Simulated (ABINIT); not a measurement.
# A GW chain in ABINIT: CuCl (Nantokite)

How does a plane-wave GW calculation on CuCl (Nantokite) run from the first input to the gap?

Method: PBE and many-body steps on it, plane waves, in ABINIT 10.8.3.

The database entry behind the starting cell differs from later determinations by our own check (0.1 to 0.3 % short, probably kX units), so it need not match the best structure at ambient conditions.

In doubt: a PseudoDojo file used here is known to give poor structures and forces, which bears on pressures, cells, forces and phonons.

## (1) The structure

It takes space group F-43m (No. 216, cubic). The conventional cell has a = 5.406 Å, b = 5.406 Å, c = 5.406 Å, α = 90.00°, β = 90.00°, γ = 90.00°. Nearest to Cu lie 4 Cl at 2.34 Å. Nearest to Cl lie 4 Cu at 2.34 Å. Farther neighbours and most contacts between anions are not listed.

The cell and positions come from the Crystallography Open Database and are kept as given unless a step says otherwise.

## (2) Ground state

This step: ABINIT 10.8.3; DFT, PBE, plane waves, norm-conserving pseudopotentials.

The ground-state density comes first.

run.abi reads:

```
acell 3*1.0 Angstrom
rprim 
  -0.000000000000 2.702850000000 2.702850000000
  2.702850000000 -0.000000000000 2.702850000000
  2.702850000000 2.702850000000 -0.000000000000
ntypat 2
znucl 29 17
natom 2
typat 1 2
xred 
  0.000000000000 0.000000000000 0.000000000000
  0.250000000000 0.250000000000 0.250000000000
pp_dirpath "pseudos"
pseudos "Cu.upf, Cl.upf"
ecut 42
ngkpt 6 6 6
nshiftk 1
shiftk 0 0 0
kptopt 1
chksymbreak 0
nband 18
occopt 1
tolvrs 1e-10
nstep 60
prtwf 0
optforces 0
optstress 0
indata_prefix "in"
outdata_prefix "out"
tmpdata_prefix "tmp"
```

Started as:

```
$ OMP_NUM_THREADS=1 mpirun -n 8 abinit run.abi > log
```

Numbers of over 12 decimals in the logs are rounded to 6 here.

Log:

```text
.Version 10.8.3 of ABINIT. v10.8.2 released Aug 2026.

 Symmetries : space group F-4 3 m (#216); Bravais cF (face-center cubic)
================================================================================
 Values of the parameters that define the memory need of the present run
     intxc =       0    ionmov =       0      iscf =       7    lmnmax =       6
     lnmax =       6     mgfft =      45  mpssoang =       3    mqgrid =    3001
     natom =       2  nloc_mem =       1    nspden =       1   nspinor =       1
    nsppol =       1      nsym =      24    n1xccc =    2501    ntypat =       2
    occopt =       1   xclevel =       2
-    mband =          18        mffmem =           1         mkmem =           2
       mpw =        3486          nfft =       91125          nkpt =          16
================================================================================
  Rough estimation (10% accuracy) of disk space for files :
================================================================================

--------------------------------------------------------------------------------
------------- Echo of variables that govern the present computation ------------
--------------------------------------------------------------------------------
 -outvars: echo values of preprocessed input variables --------
            acell      1.8897261259E+00  1.8897261259E+00  1.8897261259E+00 Bohr

      chksymbreak           0
             ecut      4.20000000E+01 Hartree
-          fftalg         312

              ixc     -101130
              kpt      0.00000000E+00  0.00000000E+00  0.00000000E+00
                       1.66666667E-01  0.00000000E+00  0.00000000E+00
                       3.33333333E-01  0.00000000E+00  0.00000000E+00
                       5.00000000E-01  0.00000000E+00  0.00000000E+00
                       1.66666667E-01  1.66666667E-01  0.00000000E+00
                       3.33333333E-01  1.66666667E-01  0.00000000E+00
                       5.00000000E-01  1.66666667E-01  0.00000000E+00
                      -3.33333333E-01  1.66666667E-01  0.00000000E+00
                      -1.66666667E-01  1.66666667E-01  0.00000000E+00
   [... 5 further rows ...]
                      -3.33333333E-01  3.33333333E-01  1.66666667E-01
                      -3.33333333E-01  5.00000000E-01  1.66666667E-01
         kptrlatt        6    0    0      0    6    0      0    0    6
          kptrlen      4.33398157E+01
P           mkmem           2
            natom           2
            nband          18
            ngfft          45      45      45
             nkpt          16
            nstep          60
             nsym          24
           ntypat           2
              occ      2.000000  2.000000  2.000000  2.000000  2.000000  2.000000
                       2.000000  2.000000  2.000000  2.000000  2.000000  2.000000
                       2.000000  0.000000  0.000000  0.000000  0.000000  0.000000
        optforces           0
        optstress           0
            prtwf           0
            rprim     -0.0000000000E+00  2.7028500000E+00  2.7028500000E+00
[...]
spgroup         216

           tolvrs      1.00000000E-10

             xred      0.0000000000E+00  0.0000000000E+00  0.0000000000E+00
[...]
znucl       29.00000   17.00000

================================================================================

 chkinp: Checking input parameters for consistency.

================================================================================
== DATASET  1 ==================================================================
-   mpi_nproc: 8, omp_nthreads: 1 (-1 if OMP is not activated)

--- !DatasetInfo
iteration_state: {dtset: 1, }
dimensions: {natom: 2, nkpt: 16, mband: 18, nsppol: 1, nspinor: 1, nspden: 1, mpw: 3486, }
cutoff_energies: {ecut:  42.0, pawecutdg:  -1.0, }
electrons: {nelect:   2.60000000E+01, charge:   0.00000000E+00, occopt:   1.00000000E+00, tsmear:   1.00000000E-02, }

 Real(R)+Recip(G) space primitive vectors, cartesian coordinates (Bohr,Bohr^-1):
 R(1)=  0.0000000  5.1076463  5.1076463  G(1)= -0.0978924  0.0978924  0.0978924
 R(2)=  5.1076463  0.0000000  5.1076463  G(2)=  0.0978924 -0.0978924  0.0978924
 R(3)=  5.1076463  5.1076463  0.0000000  G(3)=  0.0978924  0.0978924 -0.0978924
 Unit cell volume ucvol=  2.6649707E+02 bohr^3
 Angles (23,13,12)=  6.00000000E+01  6.00000000E+01  6.00000000E+01 degrees

 getcut: wavevector=  0.0000  0.0000  0.0000  ngfft=  45  45  45
         ecut(hartree)=     42.000   => boxcut(ratio)=   2.08798

--- Pseudopotential description ------------------------------------------------
- Cu Generated using ONCVPSP code by D. R. Hamann
- 29.00000  19.00000  171031                  znucl, zion, pspdat
12 -101130 2 -1 1492                          pspcod,pspxc,lmax,lloc,mmax
     nproj     2     2     2
  pspatm : epsatm=   21.66068635
         --- l  ekb(1:nproj) -->
[...]
pspatm: atomic psp has been read  and splines computed

- Cl Generated using ONCVPSP code by D. R. Hamann
- 17.00000   7.00000  171031                  znucl, zion, pspdat
12 -101130 2 -1 1028                          pspcod,pspxc,lmax,lloc,mmax
     nproj     2     2     2
  pspatm : epsatm=    9.12776517
         --- l  ekb(1:nproj) -->
[...]
2   -2.938609   -0.805455
 pspatm: atomic psp has been read  and splines computed

   8.00499739E+02                                ecore*ucvol(ha*bohr**3)
--------------------------------------------------------------------------------

_setup2: Arith. and geom. avg. npw (full set) are    3466.282    3466.259

================================================================================

--- !BeginCycle
iteration_state: {dtset: 1, }
solver: {iscf: 7, nstep: 60, nline: 4, wfoptalg: 0, }
tolerances: {tolvrs: 1.00E-10, }

     iter   Etot(hartree)      deltaE(h)  residm     vres2
 ETOT  1  -203.87286827091    -2.039E+02 3.086E-01 6.915E+03
 ETOT  2  -203.92873671875    -5.587E-02 2.587E-01 1.535E+04
 ETOT  3  -205.72974620030    -1.801E+00 1.786E-02 2.329E+03
 ETOT  4  -205.91108194530    -1.813E-01 2.005E-03 9.300E+02
 ETOT  5  -206.00622512568    -9.514E-02 1.565E-02 2.128E+02
 ETOT  6  -206.02973589061    -2.351E-02 9.535E-04 4.989E+01
 ETOT  7  -206.03329322348    -3.557E-03 3.154E-04 2.355E+01
 ETOT  8  -206.03686659539    -3.573E-03 7.268E-05 9.870E-02
 ETOT  9  -206.03672928123     1.373E-04 1.067E-05 9.924E-01
 ETOT 10  -206.03688190007    -1.526E-04 3.153E-06 8.213E-05
 ETOT 11  -206.03688200378    -1.037E-07 1.273E-06 5.101E-05
 ETOT 12  -206.03688201360    -9.815E-09 1.122E-07 2.320E-05
 ETOT 13  -206.03688201662    -3.018E-09 8.778E-08 4.376E-06
 ETOT 14  -206.03688201738    -7.626E-10 6.790E-09 2.339E-08
 ETOT 15  -206.03688201740    -1.938E-11 7.589E-09 7.406E-10
 ETOT 16  -206.03688201738     1.333E-11 6.613E-10 1.165E-11

 At SCF step   16       vres2   =  1.17E-11 < tolvrs=  1.00E-10 =>converged.

--- !ResultsGS
iteration_state: {dtset: 1, }
comment   : Summary of ground state results
lattice_vectors:
- [ -0.0000000,   5.1076463,   5.1076463, ]
- [  5.1076463,  -0.0000000,   5.1076463, ]
- [  5.1076463,   5.1076463,  -0.0000000, ]
lattice_lengths: [   7.22330,    7.22330,    7.22330, ]
lattice_angles: [ 60.000,  60.000,  60.000, ] # degrees, (23, 13, 12)
lattice_volume:   2.6649707E+02
convergence: {deltae:  1.333E-11, res2:  1.165E-11, residm:  6.613E-10, diffor:  0.000E+00, }
etotal    :  -2.06036882E+02
entropy   :   0.00000000E+00
fermie    :   1.64529028E-01
cartesian_stress_tensor: null
pressure_GPa: null
xred      :
- [  0.0000E+00,   0.0000E+00,   0.0000E+00, Cu]
- [  2.5000E-01,   2.5000E-01,   2.5000E-01, Cl]
cartesian_forces: null
force_length_stats: {min: null, max: null, mean: null, }

 Integrated electronic density in atomic spheres:
 ------------------------------------------------
 Atom  Sphere_radius  Integrated_density
    1        2.00000         17.37334584
    2        2.00000          5.07202208
================================================================================

 ----iterations are completed or convergence reached----

 Mean square residual over all n,k,spin=   56.238E-13; max=  66.131E-11
 reduced coordinates (array xred) for    2 atoms
       0.000000000000      0.000000000000      0.000000000000
       0.250000000000      0.250000000000      0.250000000000
 rms dE/dt=  0.0000E+00; max dE/dt=  0.0000E+00; dE/dt below (all hartree)
    1       0.000000000000      0.000000000000      0.000000000000
    2       0.000000000000      0.000000000000      0.000000000000

 cartesian coordinates (angstrom) at end:
    1      0.000000     0.000000     0.000000
    2      1.351425     1.351425     1.351425
 length scales=  1.889726125908  1.889726125908  1.889726125908 bohr
              =  1.000000000000  1.000000000000  1.000000000000 angstroms
 prteigrs : about to open file out_EIG
 Fermi (or HOMO) energy (hartree) =   0.16453   Average Vxc (hartree)=  -0.35642
 Eigenvalues (hartree) for nkpt=  16  k points:
 kpt#   1, nband= 18, wtk=  0.00463, kpt=  0.0000  0.0000  0.0000 (reduced coord)
  -3.91791   -2.35378   -2.35378   -2.35378   -0.46254   -0.01775   -0.01775   -0.01775
   0.10957    0.10957    0.16453    0.16453    0.16453    0.18413    0.40858    0.40858
   0.40858    0.58409
 prteigrs : prtvol=0 or 1, do not print more k-points.

--- !EnergyTerms
iteration_state     : {dtset: 1, }
comment             : Components of total free energy in Hartree
kinetic             :  9.32839703390818E+01
hartree             :  8.50145022473208E+01
xc                  : -2.78760114763328E+01
Ewald energy        : -1.02449754353973E+02
psp_core            :  3.00378444681728E+00
local_psp           : -2.25469411414558E+02
non_local_psp       : -3.15439618057403E+01
total_energy        : -2.06036882017384E+02
total_energy_eV     : -5.60654917749266E+03
band_energy         : -2.18463691064656E+01

== END DATASET(S) ==============================================================
================================================================================

 -outvars: echo values of variables after computation  --------
           etotal     -2.0603688202E+02
            nband          18
             nkpt          16
          spgroup         216
 [... the other variables as echoed above ...]

 Calculation completed.
```

Elapsed: 17 s, on 8 MPI ranks of Arm Neoverse N1, shared host; peak memory 0.67 GiB.

This step gave:

* total energy: -5606.5492 eV
* gap: 0.5333 eV
* k of the valence top: 0, 0, 0
* k of the conduction bottom: 0, 0, 0
* least direct gap: 0.5333 eV

The gap is direct, at Γ.

(Continued in part 2 of 3.)

[Paths, hosts, dates, memory and timing lines, banners, echoed tables and standing remarks are left out of the program output.]

[Logs are printed without paths, hosts, clocks, repeated set-up lines and the standing remarks that a program may print on its own settings, such as how far it seeks lower states.]

[Runs of the session that timed out or met a known fault of the program may be left out.]

[Hosts, paths, dates, database ids (printed as entryN), source tags and the programs' standing remarks are cut or masked in the printed files.]

[G0W0 gaps are taken among the corrected bands and points alone; a level outside them can change the order at an edge.]

[Where the unnamed code stands beside ABINIT at settings called matched, ABINIT's density can come from a denser mesh and the files from another edition; pairs whose starting gaps differed by over 0.03 eV were left out, so agreement reads better than it is.]
